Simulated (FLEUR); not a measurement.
# Calculated records

```
Collinear magnetic orders of GdIn with FLEUR
1.0
     3.83000    0.00000    0.00000
     0.00000    7.66000    0.00000
     0.00000    0.00000    3.64000
Gd In
2 2
Direct
  0.00000 0.00000 0.00000
  0.00000 0.50000 0.00000
  0.50000 0.25000 0.50000
  0.50000 0.75000 0.50000
# method: PBE with U = 6 eV on Gd f; all-electron FLAPW, Dirac cores, scalar-relativistic bands
# program: FLEUR MaX-R8.1
# settings of one run: kmax 3.6 1/bohr, gmax 10.8 1/bohr, muffin tin radii Gd: 2.8, In: 2.8 bohr, lmax Gd: [10, 8], In: [10, 8], hist occupations, smearing width 0.05 eV, mixer Anderson, mixing 0.05, max iterations 120, stop 0.0001 me/bohr³, collinear spin, 8×4×8 k-mesh, double counting FLL, mesh matched on, seeded occupations whole cubic f orbitals, Hund's first rule, starting moments 7 -7 0 0 μB
# cost: 7 runs, 15 min in all on 4 MPI ranks of Intel Xeon Platinum 8175M at 2.50GHz (Skylake/Cascade Lake), shared host (the runs of this entry)
# notes: Only 7 starts were tried; other patterns of signs, canted and longer-period orders were not.
# lowest state found: antiferromagnetic (initial antiferro q=(0,1/2,0) +-)
# largest site spin moment: 7.30 μB
# next finished state: antiferromagnetic, 12.9 meV a seeded atom higher
# spinless run over the lowest (under a U no clean measure of the moments): 12186 meV a seeded atom
```

[Logs and program files are shortened in this print: banners, set-up blocks, solver, clock and traceback lines can be left out without a mark of their own.]

[Logs are printed without paths, hosts, clocks, repeated set-up lines and the standing remarks that a program may print on its own settings, such as how far it seeks lower states.]

[Hosts, paths, dates, database ids (printed as entryN), source tags and the programs' standing remarks are cut or masked in the printed files.]

[Where a cell is said to come from a database of computed structures, the database is the Materials Project.]
